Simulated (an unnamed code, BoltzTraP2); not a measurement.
# MnI2: band edges, effective masses and transport, part 2 of 5

How do electrons and holes move in MnI2? Find the band edges, their curvature and the transport coefficients against doping.

unnamed code; DFT PBEsol, scalar-relativistic, plane waves, PAW.

So far, gap on the ground-state mesh (eV): step 2 (a first look on a coarse mesh) 1.10.

The database entry behind the starting cell has ideal inner coordinates that were not refined, so it need not match the best structure at ambient conditions.

### 3. The cell as tabulated

The cell keeps its given size, so that the results do not carry the functional's error in volume. The ions relax in it.

The input, input.yaml:

```yaml
crystal:
  lattice:
    - [4.16, 0.0, 0.0]
    - [-2.08, 3.602666, 0.0]
    - [0.0, 0.0, 6.82]
  atoms:
    - { symbol: Mn, position: [0.0, 0.0, 0.0], spin: 4.93 }
    - { symbol: I, position: [0.333333, 0.666667, 0.25] }
    - { symbol: I, position: [0.666667, 0.333333, 0.75] }
kpoints:
  mp_grid: { grid: [9, 9, 4] }
hamiltonian:
  xc: pbesol
scf:
  occupations: { method: gaussian, width: 0.02 }
output:
  forces: true
  stress: true
  eigenvalues: true
  populations: true
  write_density: true
  write_potential: true
  elf: true
  volumetric_format: npy
magnetization:
  spin_polarized: true
relax:
  adjacent_minimum: "off"
  f_tol: 0.001
  max_steps: 60
```

On the command line:

```
> dft run input.yaml --threads 2 --pin off --max-ram 5120MiB --backend cpu --events-out ev --progress --plain --runs-dir out
```

Numbers of over 12 decimals in the logs are rounded to 6 here.

Log:

```text
[...]
Warning: output.stress: scf.convergence.dr2_threshold = 1e-9 eV (the default of a walk held to its f_tol) is looser than the 3e-10 eV advised for a printed stress (1e-10 eV for each atom of the cell: 3). What an SCF threshold leaves in a stress goes as its square root, and in the free energy as the threshold itself, and one threshold admits the most on a small cell: [figures from the program's tests cut] Every solve  [...]
[...]
Crystal: 3 atoms, lattice volume = 102.212 Å³
Basis set: ecut = 420 eV, 1973 PW (Γ), exchange–correlation on 60×60×96 points (8 copies of the dense FFT grid, shifted against one another)
Bands: 33, of which v1, the nominal top of the filled ones, is band 25 counted from 1 (24 counted from 0)
Symmetry: 12 space group operations
[...]
k-points: 43 of 324
[...]
Starting moments: Σ|m| = 4.93 μB on 1 of 3 sites
[...]
SCF iter   1: F=—  HF=-18735.434267 eV  |F-HF|=—  |Δ(HF+E_count)|=         —  Δρ=4.49e-2 (↑3.56e-2 ↓4.49e-2)  dr2=1.10e1  dr2_m=5.69e-2  M=4.998 μB ∫|m|=4.999 μB  β_m=0.30  ethr=3.10e-3  ⟨swp⟩=8.0  Hψ=13156  notcnv=0
[...]
SCF iter  12: F=-18734.276251 eV  HF=-18734.276251 eV  |F-HF|=1.04e-9  |Δ(HF+E_count)|=   7.08e-8  Δρ=8.66e-7 (↑8.66e-7 ↓7.83e-7)  dr2=3.44e-9  dr2_m=2.30e-10  M=5.000 μB ∫|m|=5.000 μB  ethr=1.03e-10  ⟨swp⟩=14.6  Hψ=21545  notcnv=0
SCF 1 converged in 12 iterations: F = -18734.276251 eV  dr2 = 3.44e-9
[...]
relax step   1: F+E_penalty+E_count = -18734.27625107 eV  Δ(F+E_penalty+E_count) = +0.000e0 eV  max|allowed force component| = 5.328e-1 eV/Å  Δτ_max = 0.0000 Å  (12 SCF iters, dr2 threshold 1.00e-7 eV, accepted)
[...]
Starting moments: Σ|m| = 4.93 μB on 1 of 3 sites; this step starts from the density that it was given
[...]
iter 1 solved again at ethr=2.13e-4 eV; its pass at ethr=3.10e-3 eV (dr2=1.04e-1 eV) is discarded
[...]
SCF iter   7: F=-18734.307586 eV  HF=-18734.307590 eV  |F-HF|=3.81e-6  |Δ(HF+E_count)|=   9.31e-7  Δρ=3.82e-5 (↑3.78e-5 ↓3.82e-5)  dr2=6.26e-6  dr2_m=7.22e-8  M=5.000 μB ∫|m|=5.001 μB  ethr=3.62e-8  ⟨swp⟩=15.3  Hψ=22147  notcnv=0
SCF 2 converged in 7 iterations: F = -18734.307586 eV  dr2 = 6.26e-6
relax step   2: F+E_penalty+E_count = -18734.30758636 eV  Δ(F+E_penalty+E_count) = -3.134e-2 eV  max|allowed force component| = 3.937e-1 eV/Å  Δτ_max = 0.1772 Å  (7 SCF iters, dr2 threshold 1.77e-5 eV, accepted)
SCF iter   1: F=—  HF=-18734.338377 eV  |F-HF|=—  |Δ(HF+E_count)|=         —  Δρ=2.88e-3 (↑2.88e-3 ↓2.74e-3)  dr2=2.29e-2  dr2_m=6.18e-4  M=5.000 μB ∫|m|=5.000 μB  β_m=0.30  ethr=4.01e-4  ⟨swp⟩=5.6  Hψ=7820  notcnv=0  defer=294
[...]
SCF iter   7: F=-18734.334168 eV  HF=-18734.334169 eV  |F-HF|=9.44e-7  |Δ(HF+E_count)|=   2.66e-6  Δρ=1.98e-5 (↑8.40e-6 ↓1.98e-5)  dr2=1.31e-6  dr2_m=4.35e-8  M=5.000 μB ∫|m|=5.000 μB  ethr=5.94e-9  ⟨swp⟩=14.4  Hψ=21044  notcnv=0
SCF 3 converged in 7 iterations: F = -18734.334168 eV  dr2 = 1.31e-6
relax step   3: F+E_penalty+E_count = -18734.33416757 eV  Δ(F+E_penalty+E_count) = -2.658e-2 eV  max|allowed force component| = 5.341e-2 eV/Å  Δτ_max = 0.0800 Å  (7 SCF iters, dr2 threshold 9.69e-6 eV, accepted)
[...]
relax step   4: F+E_penalty+E_count = -18734.33470026 eV  Δ(F+E_penalty+E_count) = -5.327e-4 eV  max|allowed force component| = 3.767e-3 eV/Å  Δτ_max = 0.0093 Å  (6 SCF iters, dr2 threshold 1.78e-7 eV, accepted)
SCF iter   1: F=—  HF=-18734.334700 eV  |F-HF|=—  |Δ(HF+E_count)|=         —  Δρ=2.95e-5 (↑2.95e-5 ↓2.71e-5)  dr2=2.50e-6  dr2_m=5.51e-8  M=5.000 μB ∫|m|=5.000 μB  β_m=0.65  ethr=4.32e-8  ⟨swp⟩=2.0  Hψ=5214  notcnv=0  defer=286
[...]
SCF iter   6: F=-18734.334703 eV  HF=-18734.334703 eV  |F-HF|=2.11e-10  |Δ(HF+E_count)|=  3.02e-10  Δρ=3.56e-7 (↑2.46e-7 ↓3.56e-7)  dr2=4.05e-10  dr2_m=6.55e-12  M=5.000 μB ∫|m|=5.000 μB  ethr=1.83e-12  ⟨swp⟩=8.8  Hψ=16327  notcnv=0
SCF 5 converged in 6 iterations: F = -18734.334703 eV  dr2 = 4.05e-10
relax step   5: F+E_penalty+E_count = -18734.33470304 eV  Δ(F+E_penalty+E_count) = -2.778e-6 eV  max|allowed force component| = 3.760e-4 eV/Å  Δτ_max = 0.0008 Å  (6 SCF iters, accepted)
SCF converged after 6 iterations
Magnetization: 5.0000 μB (27.0000 up, 22.0000 down)
Absolute magnetization: 5.0005 μB (∫|ρ↑−ρ↓|, with the PAW one-centre terms)
[...]
Per-site moments (μB) at R_I (Å): [(4.431824, 1.189932), (0.104538, 1.189932), (0.104538, 1.189932)]
Free energy (F): -18734.334703 eV
[...]
Internal energy: -18734.334703 eV  (E = F + TS)
E sigma→0 (E₀):  -18734.334703 eV
Fermi energy:    7.018278 eV
[...]
--- Forces (eV/Å), atoms counted from 1 ---
  atom   1  Mn     0.00000000    -0.00000000     0.00000000
  atom   2  I     -0.00000000     0.00000000     0.00037601
  atom   3  I     -0.00000000     0.00000000    -0.00037601
  max |Σ_I F_I| component: 4.63e-18 eV/Å
--- Stress (GPa, compression-positive) ---
       -1.332351      -0.000000       0.000000
       -0.000000      -1.332351      -0.000000
        0.000000       0.000000      -0.017200
  P = ⅓ Tr σ = -0.8940 GPa (-8.940 kbar)
--- Band table (eV; the first three rows and the last of 86) ---
  k-point 0 ↑: bands = [... 21 lower, 4.1484, 5.4059, 5.4059, 5.6050, 6.3934, 6.3934, 9.1903, 10.1752, ... 4 higher]
  k-point 1 ↑: bands = [... 21 lower, 4.1538, 4.9886, 5.3601, 5.3601, 6.4462, 6.4462, 9.7724, 10.2450, ... 4 higher]
  k-point 2 ↑: bands = [... 21 lower, 4.2098, 4.3087, 5.3178, 5.3178, 6.4957, 6.4957, 10.2932, 10.3361, ... 4 higher]
  k-point 42 ↓: bands = [... 21 lower, 4.7147, 7.9912, 8.1700, 8.1700, 8.8447, 8.8447, 11.6361, 12.0594, ... 4 higher]
--- Relaxed structure (5 steps of the walk, 5 accepted, 0 SCFs on fresh bases) ---
  F+E_penalty+E_count = -18734.33470304 eV   max|allowed force component| = 3.760e-4 eV/Å
  atoms:
    - { symbol: Mn, position: [0, 0, 0.0] }
    - { symbol: I, position: [0.333333, 0.666667, 0.234277] }
    - { symbol: I, position: [0.666667, 0.333333, 0.765723] }
--- Löwdin populations: 3 sites ---
  site symbol       q [e]    m [muB]
     0     Mn     14.0394     4.5943
     1      I     17.3797     0.1819
     2      I     17.3797     0.1819
  spilling = 0.004105 (of n_electrons = 49.000000)
```

It took 13 s on 2 threads of AMD EPYC 9R45, shared host; peak memory 0.62 GiB.

Step by step:

```
step  energy less that of the first step (eV)  largest force component (eV/Å)
   1                                   0.0000                          0.5328
   2                                  -0.0313                          0.3937
   3                                  -0.0579                          0.0534
   4                                  -0.0584                          0.0038
   5                                  -0.0585                          0.0004
```

Forces are held to the 12 operations that the run works with; a distortion that breaks them can't arise in this run.

The atoms that moved most (Å):

```
atom     dx     dy      dz  length
  I2  0.000  0.000  -0.107   0.107
  I3  0.000  0.000   0.107   0.107
```

The relaxed structure:

```xyz
3
Lattice="4.1600 0.0000 0.0000 -2.0800 3.6027 0.0000 0.0000 0.0000 6.8200" Properties=species:S:1:pos:R:3 pbc="T T T"
Mn    0.0000    0.0000    0.0000
I     0.0000    2.4018    1.5978
I     2.0800    1.2009    5.2222
```

Numbers from this step:

```
free energy                         : -18734.3347 eV
site moments                        : 4.432, 0.1045, 0.1045 μB
pressure                            : -0.8940 GPa
energy per atom                     : -6244.7782 eV
gap by spin                         : 2.657, 1.805 eV
CBM k                               : 0, 0.4444, 0
gap on the ground-state mesh        : 1.046 eV
direct gap on the ground-state mesh : 1.159 eV
```

Site moment by atom:

```
atom  site moment (μB)
 Mn1              4.43
  I2              0.10
  I3              0.10
```

Spin density in the ac plane at fractional y = 0.000, with atoms of Mn within 0.2 Å of it.

Ten even steps from '0' (0.0 e/Å³) to '9' (7.7 e/Å³), each cell a mean:
```
73000000000014
21000000000001
00000000000000
00000000000000
00000000000000
00000000000000
00000000000000
00000000000000
00000000000000
00000000000000
00000000000000
00000000000000
00000000000000
00000000000000
00000000000000
00000000000000
00000000000000
00000000000000
00000000000000
10000000000000
52000000000013
95100000000027
```
Columns run along a (4.2 Å), rows up along c (6.8 Å). Atoms in or near the plane, at fractional coordinates: Mn at (0.00, 0.00).

Valence density in the ac plane at fractional y = 0.000, with atoms of Mn within 0.2 Å of it. It is the smooth field of the valence electrons, not physical close to the nuclei.

Ten steps, logarithmic in the rise over the least value, from '0' (0 e/Å³) to '9' (25 e/Å³), each cell a mean:
```
98420000001268
65311000001146
22111111111112
10001111111000
00001111111000
00001111110000
00000111110000
00000001000000
00000000000000
00000000000000
00000000000000
00000000000000
00000000000000
00000000000000
00000111100000
00001111110000
00001111111000
00001111111000
21111111111111
54211111111134
87420000001257
98520000001379
```
Columns run along a (4.2 Å), rows up along c (6.8 Å). Atoms in or near the plane, at fractional coordinates: Mn at (0.00, 0.00).

ELF in the ac plane at fractional y = 0.000, with atoms of Mn within 0.2 Å of it. It is the smooth field of the valence electrons, not physical close to the nuclei.

Ten even steps from '0' (0.00) to '9' (0.88), each cell a mean:
```
98411122211268
65212344431135
22124677653112
11136777775311
11247777876311
00247888876310
00136788875310
00125778764200
00013455542100
00000111110000
00000000000000
00000000000000
00002344331000
00024677753100
00136788875200
00147888876310
01247877876311
11236777775311
11125677764211
44213455542124
87411222221257
98521111111269
```
Columns run along a (4.2 Å), rows up along c (6.8 Å). Atoms in or near the plane, at fractional coordinates: Mn at (0.00, 0.00).

### 4. Band mesh and path

Transport needs the bands over the whole zone. They are solved at fixed density on 18×18×10 points, with empty bands.

The input, input.yaml:

```yaml
crystal:
  lattice:
    - [4.1600001849, 0.0, 0.0]
    - [-2.0800000925, 3.6026658399, 0.0]
    - [0.0, 0.0, 6.82]
  atoms:
    - { symbol: Mn, position: [0.0, 0.0, 0.0], spin: 4.88 }
    - { symbol: I, position: [0.3333333333, 0.6666666667, 0.2342770338], spin: 0.11 }
    - { symbol: I, position: [0.6666666667, 0.3333333333, 0.7657229662], spin: 0.11 }
kpoints:
  mp_grid: { grid: [9, 9, 4] }
  band_path:
    path:
      - [[0.0, 0.0, 0.0], [0.5, 0.0, 0.0], [0.33333333, 0.33333333, 0.0], [0.0, 0.0, 0.0], [0.0, 0.0, 0.5], [0.5, 0.0, 0.5], [0.33333333, 0.33333333, 0.5], [0.0, 0.0, 0.5]]
      - [[0.5, 0.0, 0.5], [0.5, 0.0, 0.0]]
      - [[0.33333333, 0.33333333, 0.5], [0.33333333, 0.33333333, 0.0]]
    npoints: 8
hamiltonian:
  xc: pbesol
scf:
  occupations: { method: gaussian, width: 0.01 }
  n_extra_bands: 9
output:
  eigenvalues: true
  populations: true
  boltztrap: { nscf_kmesh: [18, 18, 10] }
magnetization:
  spin_polarized: true
checkpoint:
  read: start.run
  write: ck
  compress: false
  write_wavefunctions: false
  write_every: 100000
```

Log:

```text
Warning: checkpoint.read: basis.xc_grid differs: saved 2, current 1 (points along each axis for each point of the dense box; where the key is left out runs that use forces, runs that use the stress, dielectric runs by a finite field, finite-displacement phonons, runs of phonons.displacement_patterns under a GGA or a meta-GGA, phonons by method: dfpt, dielectric runs by the response, runs on support functions, runs on [...]
Warning: checkpoint.read: spin seed differs: saved <digest>, current <digest>; the loaded state replaces the seed-built initial guess (but the starting_ns of a DFT+U solve that opens without the state's occupation matrices), so the run may converge into the producing seed's basin, or, where the symmetry group that follows from this deck's starting moments and starting_ns does not hold the saved magnetisation, lose th [...]
[...]
Crystal: 3 atoms, lattice volume = 102.212 Å³
Basis set: ecut = 420 eV, 1973 PW (Γ)
Bands: 34, of which v1, the nominal top of the filled ones, is band 25 counted from 1 (24 counted from 0)
Symmetry: 12 space group operations
[...]
k-points: 43 of 324
[...]
SCF iter   1: F=—  HF=-18734.334708 eV  |F-HF|=—  |Δ(HF+E_count)|=         —  Δρ=6.28e-7 (↑4.49e-7 ↓6.28e-7)  dr2=4.44e-10  dr2_m=1.65e-10  M=5.000 μB ∫|m|=5.000 μB  β_m=0.30  ethr=6.12e-7  ⟨swp⟩=3.7  Hψ=22488  notcnv=0
eigensolver tolerance schedule: the retry pair's looser diagonalisation over-reported the residual by 676089.29 of it (diagonalisation noise at an unbounded share of the residual, at the tolerance the schedule requests for it); recorded, not acted on — ethr = c·dr2/N_el stays at c = 1.0e-1
[...]
SCF iter   2: F=—  HF=-18734.334710 eV  |F-HF|=—  |Δ(HF+E_count)|=   1.74e-6  Δρ=2.49e-7 (↑2.49e-7 ↓2.09e-7)  dr2=1.61e-10  dr2_m=3.03e-12  M=5.000 μB ∫|m|=5.000 μB  β_m=0.31  ethr=1.00e-12  ⟨swp⟩=7.1  Hψ=13136  notcnv=0
SCF iter   3: F=-18734.334710 eV  HF=-18734.334710 eV  |F-HF|=5.09e-11  |Δ(HF+E_count)|=  2.91e-11  Δρ=1.27e-7 (↑1.27e-7 ↓1.25e-7)  dr2=5.41e-11  dr2_m=9.49e-13  M=5.000 μB ∫|m|=5.000 μB  ethr=1.00e-12  ⟨swp⟩=1.0  Hψ=6192  notcnv=0
SCF 1 converged in 3 iterations: F = -18734.334710 eV  dr2 = 5.41e-11
[...]
NSCF: frozen V_eff on 75 k-points
[...]
SCF converged after 3 iterations
Magnetization: 5.0000 μB (27.0000 up, 22.0000 down)
Absolute magnetization: 5.0005 μB (∫|ρ↑−ρ↓|, with the PAW one-centre terms)
[...]
Per-site moments (μB) at R_I (Å): [(4.431823, 1.189932), (0.104539, 1.189932), (0.104539, 1.189932)]
Free energy (F): -18734.334710 eV
[...]
Internal energy: -18734.334710 eV  (E = F + TS)
E sigma→0 (E₀):  -18734.334710 eV
Fermi energy:    7.018428 eV
[...]
--- Band table (eV; the first three rows and the last of 86) ---
  k-point 0 ↑: bands = [... 21 lower, 4.1484, 5.4059, 5.4059, 5.6050, 6.3934, 6.3934, 9.1903, 10.1752, ... 5 higher]
  k-point 1 ↑: bands = [... 21 lower, 4.1538, 4.9886, 5.3601, 5.3601, 6.4462, 6.4462, 9.7724, 10.2450, ... 5 higher]
  k-point 2 ↑: bands = [... 21 lower, 4.2098, 4.3087, 5.3178, 5.3178, 6.4957, 6.4957, 10.2932, 10.3361, ... 5 higher]
  k-point 42 ↓: bands = [... 21 lower, 4.7147, 7.9912, 8.1700, 8.1700, 8.8447, 8.8447, 11.6361, 12.0593, ... 5 higher]
--- Löwdin populations: 3 sites ---
  site symbol       q [e]    m [muB]
     0     Mn     14.0394     4.5943
     1      I     17.3797     0.1819
     2      I     17.3797     0.1819
  spilling = 0.004105 (of n_electrons = 49.000000)
```

The job ended after 12 s (2 threads; peak memory 1.2 GiB; 24 s of CPU time).

Electronic bands along the path, in eV, zero at the Fermi level of the run; # counts the bands kept:

```
    point  up #7  up #9  up #10  up #11  down #6  down #7  down #8  down #9
        Γ  -1.61  -1.41   -0.62   -0.62    -1.28     0.78     0.78     0.93
  halfway  -2.57  -2.15   -0.97   -0.65    -1.68     0.67     1.09     1.20
        M  -3.00  -2.87   -1.06   -0.64    -2.44     0.51     1.15     1.15
  halfway  -3.00  -2.56   -1.19   -1.17    -2.61     0.83     1.13     1.15
        K  -3.05  -2.60   -1.44   -1.44    -2.78     0.93     1.19     1.19
  halfway  -2.68  -1.84   -1.21   -0.80    -1.80     0.86     1.04     1.23
        Γ  -1.61  -1.41   -0.62   -0.62    -1.28     0.78     0.78     0.93
  halfway  -2.03  -1.66   -0.57   -0.57    -1.50     0.78     0.78     0.95
        A  -2.71  -1.70   -0.52   -0.52    -1.54     0.77     0.77     0.95
  halfway  -2.41  -2.08   -1.43   -0.77    -2.09     0.66     1.10     1.25
        L  -2.89  -2.60   -0.89   -0.85    -2.40     0.52     1.15     1.16
  halfway  -3.01  -2.69   -0.98   -0.81    -2.34     0.79     1.15     1.16
        H  -3.05  -2.73   -0.88   -0.88    -2.30     0.97     1.15     1.15
  halfway  -2.53  -2.30   -1.23   -1.01    -2.11     0.89     0.96     1.24
        A  -2.71  -1.70   -0.52   -0.52    -1.54     0.77     0.77     0.95
jump to L  -2.89  -2.60   -0.89   -0.85    -2.40     0.52     1.15     1.16
  halfway  -2.95  -2.84   -0.94   -0.74    -2.44     0.52     1.15     1.15
        M  -3.00  -2.87   -1.06   -0.64    -2.44     0.51     1.15     1.15
jump to H  -3.05  -2.73   -0.88   -0.88    -2.30     0.97     1.15     1.15
  halfway  -3.05  -2.67   -1.16   -1.16    -2.52     0.95     1.17     1.17
        K  -3.05  -2.60   -1.44   -1.44    -2.78     0.93     1.19     1.19
```

No band crosses the Fermi level on this path.

(Continued in part 3 of 5.)

[Launcher and loader lines and one remark on files are left out of these logs.]

[Logs are printed without paths, hosts, clocks, repeated set-up lines and the standing remarks that a program may print on its own settings, such as how far it seeks lower states.]

[Hosts, paths, dates, database ids (printed as entryN), source tags and the programs' standing remarks are cut or masked in the printed files.]
